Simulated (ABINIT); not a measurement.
# Beyond one shot: WS2 (Tungstenite), part 2 of 3

Aim: iterate the self-energy on WS2 (Tungstenite) and follow the gap from cycle to cycle.

ABINIT 10.8.3; LDA and many-body steps on it, plane waves. Known limits of the many-body steps: not at the basis limit; no spin-orbit coupling; coarse k mesh.

So far. Step 5 (evGW0, cycle 1): Against G0W0 in ABINIT (3×3×1 mesh, 346 bands, screening to 179.6 eV, Godby-Needs plasmon pole), the gap moves by +0.203 eV. This first cycle still uses the starting levels; it takes the full correction, at all points of the mesh, and its linearised value is 1.987 eV. Step 6 (evGW0, cycle 2): Against the cycle before, the gap moves by −0.136 eV.

### Step 7. evGW0, cycle 3

Level of this step: evGW0 on LDA, plane waves, norm-conserving pseudopotentials (ABINIT).

Input file run.abi:

```
acell 3*1.0 Angstrom
rprim 
  3.153199999992 0.000000000002 0.000000000000
  -1.576599999998 2.730751303206 0.000000000000
  0.000000000000 0.000000000000 12.323000000000
ntypat 2
znucl 74 16
natom 6
typat 1 1 2 2 2 2
xred 
  0.333333333333 0.666666666667 0.250000000000
  0.666666666667 0.333333333333 0.750000000000
  0.333333333333 0.666666666667 0.622500000000
  0.666666666667 0.333333333333 0.122500000000
  0.333333333333 0.666666666667 0.877500000000
  0.666666666667 0.333333333333 0.377500000000
pp_dirpath "pseudos"
pseudos "W.upf, S.upf"
ecut 29
ngkpt 3 3 1
nshiftk 1
shiftk 0 0 0
kptopt 1
chksymbreak 0
istwfk *1
occopt 1
irdwfk 1
optdriver 4
nband 346
gwcalctyp 10
ecutsigx 29
symsigma 1
nkptgw 3
kptgw 
  0.0000000000 0.0000000000 0.0000000000
  0.3333333333 0.0000000000 0.0000000000
  0.3333333333 0.3333333333 0.0000000000
bdgw 
  13 32
  13 32
  13 32
ecuteps 6.6
irdscr 1
ppmodel 1
irdqps 1
indata_prefix "in"
outdata_prefix "out"
tmpdata_prefix "tmp"
```

Command:

```sh
OMP_NUM_THREADS=1 mpirun -n 4 abinit run.abi > log
```

The program printed:

```text
.Version 10.8.3 of ABINIT. v10.8.2 released Aug 2026.

 Symmetries : space group P6_3/m m c (#194); Bravais hP (primitive hexag.)
[... echo of the input left out ...]
== DATASET  1 ==================================================================
-   mpi_nproc: 4, omp_nthreads: 1 (-1 if OMP is not activated)

--- !DatasetInfo
iteration_state: {dtset: 1, }
dimensions: {natom: 6, nkpt: 3, mband: 346, nsppol: 1, nspinor: 1, nspden: 1, mpw: 5373, }
cutoff_energies: {ecut:  29.0, pawecutdg:  -1.0, }
[...]
Convergence of QP corrections
 >>>>> For spin  1 <<<<<
.  kptgw no:  1; Maximum DeltaE = ( -14.893   0.000) for band index:  2
.  kptgw no:  2; Maximum DeltaE = (  -0.002   0.000) for band index:  2
.  kptgw no:  3; Maximum DeltaE = (  -0.002   0.000) for band index:  5

== END DATASET(S) ==============================================================
================================================================================

 -outvars: echo values of variables after computation  --------
           etotal      0.0000000000E+00
            nband         346
             nkpt           3
          spgroup         194
 [... the other variables as echoed above ...]

 Calculation completed.
```

Wall time 5.9 min (4 MPI ranks of Arm Neoverse V1, shared host); peak memory 1.4 GiB.

Numbers from this step:

| Quantity | Value |
| --- | --- |
| quasiparticle gap on the points computed | 2.074 eV |
| gap of the density functional on the mesh | 1.264 eV |
| k of the valence top | 0, 0, 0 |
| k of the conduction bottom | 0.3333, 0.3333, 0 |
| least direct quasiparticle gap on the computed points | 2.589 eV |

Against the cycle before, the gap moves by +0.020 eV.

### Step 8. evGW0, cycle 4

run.abi is that of step 7.

The program printed:

```text
.Version 10.8.3 of ABINIT. v10.8.2 released Aug 2026.

 Symmetries : space group P6_3/m m c (#194); Bravais hP (primitive hexag.)
[... echo of the input left out ...]
== DATASET  1 ==================================================================
-   mpi_nproc: 4, omp_nthreads: 1 (-1 if OMP is not activated)

--- !DatasetInfo
iteration_state: {dtset: 1, }
dimensions: {natom: 6, nkpt: 3, mband: 346, nsppol: 1, nspinor: 1, nspden: 1, mpw: 5373, }
cutoff_energies: {ecut:  29.0, pawecutdg:  -1.0, }
[...]
Convergence of QP corrections
 >>>>> For spin  1 <<<<<
.  kptgw no:  1; Maximum DeltaE = ( -14.894   0.000) for band index:  2
.  kptgw no:  2; Maximum DeltaE = (   0.000   0.000) for band index:  2
.  kptgw no:  3; Maximum DeltaE = (   0.000   0.000) for band index:  5

== END DATASET(S) ==============================================================
================================================================================

 -outvars: echo values of variables after computation  --------
           etotal      0.0000000000E+00
            nband         346
             nkpt           3
          spgroup         194
 [... the other variables as echoed above ...]

 Calculation completed.
```

It took 5.8 min on 4 MPI ranks; peak memory 1.4 GiB; 23 min of CPU time.

Numbers from this step:

* quasiparticle gap on the points computed: 2.070 eV
* gap of the density functional on the mesh: 1.264 eV
* k of the valence top: 0, 0, 0
* k of the conduction bottom: 0.3333, 0.3333, 0
* least direct quasiparticle gap on the computed points: 2.586 eV

Against the cycle before, the gap moves by −0.004 eV.

### Step 9. Screening, 3×3×1 mesh, 346 bands, screening to 179.6 eV

This step: RPA screening on LDA, plane waves, norm-conserving pseudopotentials.

run.abi: that of step 8 with these lines changed.

```diff
@@ -27,20 +27,13 @@
 irdwfk 1
-optdriver 4
+optdriver 3
 nband 346
+ecuteps 6.6
+inclvkb 2
+awtr 1
+symchi 1
 gwcalctyp 10
-ecutsigx 29
-symsigma 1
-nkptgw 3
-kptgw 
-  0.0000000000 0.0000000000 0.0000000000
-  0.3333333333 0.0000000000 0.0000000000
-  0.3333333333 0.3333333333 0.0000000000
-bdgw 
-  13 32
-  13 32
-  13 32
-ecuteps 6.6
-irdscr 1
-ppmodel 1
-irdqps 1
+mbpt_sciss 0.611 eV
+nqptdm 1
+qptdm 
+  0 0 0
 indata_prefix "in"
```

The program printed:

```text
.Version 10.8.3 of ABINIT. v10.8.2 released Aug 2026.

 Symmetries : space group P6_3/m m c (#194); Bravais hP (primitive hexag.)
[... echo of the input left out ...]
== DATASET  1 ==================================================================
-   mpi_nproc: 4, omp_nthreads: 1 (-1 if OMP is not activated)

--- !DatasetInfo
iteration_state: {dtset: 1, }
dimensions: {natom: 6, nkpt: 3, mband: 346, nsppol: 1, nspinor: 1, nspden: 1, mpw: 5373, }
cutoff_energies: {ecut:  29.0, pawecutdg:  -1.0, }
electrons: {nelect:   5.20000000E+01, charge:   0.00000000E+00, occopt:   1.00000000E+00, tsmear:   1.00000000E-02, }

 SCREENING: Calculation of the susceptibility and dielectric matrices

 Based on a program developped by R.W. Godby, V. Olevano, G. Onida, and L. Reining.
 Incorporated in ABINIT by V. Olevano, G.-M. Rignanese, and M. Torrent.
.Using double precision arithmetic ; gwpc =  8

[... cell and pseudopotentials left out ...]
--------------------------------------------------------------------------------

 ==== K-mesh for the wavefunctions ====
 Number of points in the irreducible wedge :     3
[... list of points left out ...]
 Together with 24 symmetry operations and time-reversal symmetry
 yields     9 points in the full Brillouin Zone.

 ==== Q-mesh for the screening function ====
 Number of points in the irreducible wedge :     3
[... list of points left out ...]
 Together with 24 symmetry operations and time-reversal symmetry
 yields     9 points in the full Brillouin Zone.

 setmesh: FFT mesh size selected  =    20x   20x   90
          total number of points  =        36000

 vcoul_init : cutoff-mode = AUXILIARY_FUNCTION
 q-points for optical limit:   1
     1)      0.000010    0.000020    0.000030

 Dielectric matrix will be calculated only for some
 selected q points provided by the user through the input variables
 nqptdm and qptdm

- screening: taking advantage of time-reversal symmetry
- Maximum band index for partially occupied states nbvw = 26
- Remaining bands to be divided among processors   nbcw = 320
- Number of bands treated by each node ~80

 rdqps: reading QP wavefunctions of the previous step
        looking for file in_QPS
 file not found, 1st iteration initialized with KS eigenelements

 screening : performing a first self-consistency
 update of the energies in W by a scissor operator
 applying a scissor operator of [eV] :   0.611

 Number of electrons calculated from density =   52.0000; Expected =   52.0000
 average of density, n =  0.072620
 r_s =    1.4869
 omega_plasma =   25.9946 [eV]

 calculating chi0 at frequencies [eV] :
  1    0.000000E+00    0.000000E+00
  2    0.000000E+00    2.599465E+01

--------------------------------------------------------------------------------
  q-point number  1        q = ( 0.000000, 0.000000, 0.000000) [r.l.u.]
--------------------------------------------------------------------------------
[... chi0 elements left out ...]
 For q-point:  0.000010 0.000020 0.000030
  dielectric constant =  15.0037
  dielectric constant without local fields =  16.5650

  Average fulfillment of the sum rule on Im[epsilon] for q-point    1 :     95.71  [%]
[... wings left out ...]
== END DATASET(S) ==============================================================
================================================================================

 -outvars: echo values of variables after computation  --------
           etotal      0.0000000000E+00
            nband         346
             nkpt           3
          spgroup         194
 [... the other variables as echoed above ...]

 Calculation completed.
```

The job ended after 53 s (4 MPI ranks; peak memory 1.4 GiB).

This step gave:

* ε∞ with local fields, on this mesh, along the program's q direction: 15.00
* the same without local fields: 16.57
* plasma frequency: 25.99 eV
* plane waves in the screening matrix: 573

This screening uses the functional's bands under a rigid shift, the mean opening of the cycle before.

### Step 10. Screening, 3×3×1 mesh, 346 bands, screening to 179.6 eV

This step: RPA screening on LDA from quasiparticle energies, plane waves, norm-conserving pseudopotentials.

run.abi: that of step 9 with these lines changed.

```diff
@@ -33,7 +33,8 @@
 symchi 1
+irdqps 1
 gwcalctyp 10
-mbpt_sciss 0.611 eV
-nqptdm 1
+nqptdm 2
 qptdm 
-  0 0 0
+  0.3333333333 0.0000000000 0.0000000000
+  0.3333333333 0.3333333333 0.0000000000
 indata_prefix "in"
```

Input file mrgscr.stdin:

```
2
merged
q0_SCR
out_SCR
1
```

Command:

```sh
OMP_NUM_THREADS=1 mpirun -n 4 abinit run.abi > log; mrgscr < mrgscr.stdin
```

The program printed:

```text
.Version 10.8.3 of ABINIT. v10.8.2 released Aug 2026.

 Symmetries : space group P6_3/m m c (#194); Bravais hP (primitive hexag.)
[... echo of the input left out ...]
== DATASET  1 ==================================================================
-   mpi_nproc: 4, omp_nthreads: 1 (-1 if OMP is not activated)

--- !DatasetInfo
iteration_state: {dtset: 1, }
dimensions: {natom: 6, nkpt: 3, mband: 346, nsppol: 1, nspinor: 1, nspden: 1, mpw: 5373, }
cutoff_energies: {ecut:  29.0, pawecutdg:  -1.0, }
[...]
q-point number  2        q = ( 0.333333, 0.333333, 0.000000) [r.l.u.]
--------------------------------------------------------------------------------
[... chi0 elements left out ...]
  Average fulfillment of the sum rule on Im[epsilon] for q-point    3 :     91.29  [%]

== END DATASET(S) ==============================================================
================================================================================

 -outvars: echo values of variables after computation  --------
           etotal      0.0000000000E+00
            nband         346
             nkpt           3
          spgroup         194
 [... the other variables as echoed above ...]

 Calculation completed.
```

Run time: 37 s. Hardware: 4 MPI ranks; peak memory 1.1 GiB.

This step gave:

| Item | Value |
| --- | --- |
| plasma frequency | 25.99 eV |
| plane waves in the screening matrix | 573 |

This screening reads the quasiparticle levels of the cycle before.

### Step 11. evGW, cycle 1

This step: evGW on LDA, plane waves, norm-conserving pseudopotentials.

run.abi: that of step 10 with these lines changed.

```diff
@@ -27,14 +27,20 @@
 irdwfk 1
-optdriver 3
+optdriver 4
 nband 346
-ecuteps 6.6
-inclvkb 2
-awtr 1
-symchi 1
-irdqps 1
 gwcalctyp 10
-nqptdm 2
-qptdm 
+ecutsigx 29
+symsigma 1
+nkptgw 3
+kptgw 
+  0.0000000000 0.0000000000 0.0000000000
   0.3333333333 0.0000000000 0.0000000000
   0.3333333333 0.3333333333 0.0000000000
+bdgw 
+  13 32
+  13 32
+  13 32
+ecuteps 6.6
+irdscr 1
+ppmodel 1
+irdqps 1
 indata_prefix "in"
```

Command:

```sh
OMP_NUM_THREADS=1 mpirun -n 4 abinit run.abi > log
```

The program printed:

```text
.Version 10.8.3 of ABINIT. v10.8.2 released Aug 2026.

 Symmetries : space group P6_3/m m c (#194); Bravais hP (primitive hexag.)
[... echo of the input left out ...]
== DATASET  1 ==================================================================
-   mpi_nproc: 4, omp_nthreads: 1 (-1 if OMP is not activated)

--- !DatasetInfo
iteration_state: {dtset: 1, }
dimensions: {natom: 6, nkpt: 3, mband: 346, nsppol: 1, nspinor: 1, nspden: 1, mpw: 5373, }
cutoff_energies: {ecut:  29.0, pawecutdg:  -1.0, }
[...]
Convergence of QP corrections
 >>>>> For spin  1 <<<<<
.  kptgw no:  1; Maximum DeltaE = ( -14.949  -0.000) for band index:  2
.  kptgw no:  2; Maximum DeltaE = (  -0.041   0.000) for band index:  2
.  kptgw no:  3; Maximum DeltaE = (  -0.045   0.000) for band index:  3

== END DATASET(S) ==============================================================
================================================================================

 -outvars: echo values of variables after computation  --------
           etotal      0.0000000000E+00
            nband         346
             nkpt           3
          spgroup         194
 [... the other variables as echoed above ...]

 Calculation completed.
```

Elapsed: 5.9 min, on 4 MPI ranks; peak memory 1.4 GiB; 23 min of CPU time.

This step gave:

```yaml
quasiparticle_gap_on_the_points_computed: 2.140 eV
gap_of_the_density_functional_on_the_mesh: 1.264 eV
k_of_the_valence_top: 0, 0, 0
k_of_the_conduction_bottom: 0.3333, 0.3333, 0
least_direct_quasiparticle_gap_on_the_computed_points: 2.66 eV
```

Against G0W0 in ABINIT (3×3×1 mesh, 346 bands, screening to 179.6 eV, Godby-Needs plasmon pole), the gap moves by +0.153 eV.

### Step 12. Screening, 3×3×1 mesh, 346 bands, screening to 179.6 eV

This step: RPA screening on LDA, plane waves, norm-conserving pseudopotentials.

run.abi: that of step 11 with these lines changed.

```diff
@@ -27,20 +27,13 @@
 irdwfk 1
-optdriver 4
+optdriver 3
 nband 346
+ecuteps 6.6
+inclvkb 2
+awtr 1
+symchi 1
 gwcalctyp 10
-ecutsigx 29
-symsigma 1
-nkptgw 3
-kptgw 
-  0.0000000000 0.0000000000 0.0000000000
-  0.3333333333 0.0000000000 0.0000000000
-  0.3333333333 0.3333333333 0.0000000000
-bdgw 
-  13 32
-  13 32
-  13 32
-ecuteps 6.6
-irdscr 1
-ppmodel 1
-irdqps 1
+mbpt_sciss 0.689 eV
+nqptdm 1
+qptdm 
+  0 0 0
 indata_prefix "in"
```

The program printed:

```text
.Version 10.8.3 of ABINIT. v10.8.2 released Aug 2026.

 Symmetries : space group P6_3/m m c (#194); Bravais hP (primitive hexag.)
[... echo of the input left out ...]
== DATASET  1 ==================================================================
-   mpi_nproc: 4, omp_nthreads: 1 (-1 if OMP is not activated)

--- !DatasetInfo
iteration_state: {dtset: 1, }
dimensions: {natom: 6, nkpt: 3, mband: 346, nsppol: 1, nspinor: 1, nspden: 1, mpw: 5373, }
cutoff_energies: {ecut:  29.0, pawecutdg:  -1.0, }
[...]
[... chi0 elements left out ...]
 For q-point:  0.000010 0.000020 0.000030
  dielectric constant =  14.7325
  dielectric constant without local fields =  16.2412

  Average fulfillment of the sum rule on Im[epsilon] for q-point    1 :     96.13  [%]
[... wings left out ...]
== END DATASET(S) ==============================================================
================================================================================

 -outvars: echo values of variables after computation  --------
           etotal      0.0000000000E+00
            nband         346
             nkpt           3
          spgroup         194
 [... the other variables as echoed above ...]

 Calculation completed.
```

Run time: 52 s. Hardware: 4 MPI ranks; peak memory 1.4 GiB.

Numbers from this step:

```
ε∞ with local fields, on this mesh, along the program's q direction : 14.73
the same without local fields                                       : 16.24
plasma frequency                                                    : 25.99 eV
plane waves in the screening matrix                                 : 573
```

This screening uses the functional's bands under a rigid shift, the mean opening of the cycle before.

[end of part 2 of 3]

[Paths, hosts, dates, memory and timing lines, banners, echoed tables and standing remarks are left out of the program output.]

[Logs are printed without paths, hosts, clocks, repeated set-up lines and the standing remarks that a program may print on its own settings, such as how far it seeks lower states.]

[Runs of the session that timed out or met a known fault of the program may be left out.]

[Hosts, paths, dates, database ids (printed as entryN), source tags and the programs' standing remarks are cut or masked in the printed files.]

[G0W0 gaps are taken among the corrected bands and points alone; a level outside them can change the order at an edge.]

[Where the unnamed code stands beside ABINIT at settings called matched, ABINIT's density can come from a denser mesh and the files from another edition; pairs whose starting gaps differed by over 0.03 eV were left out, so agreement reads better than it is.]
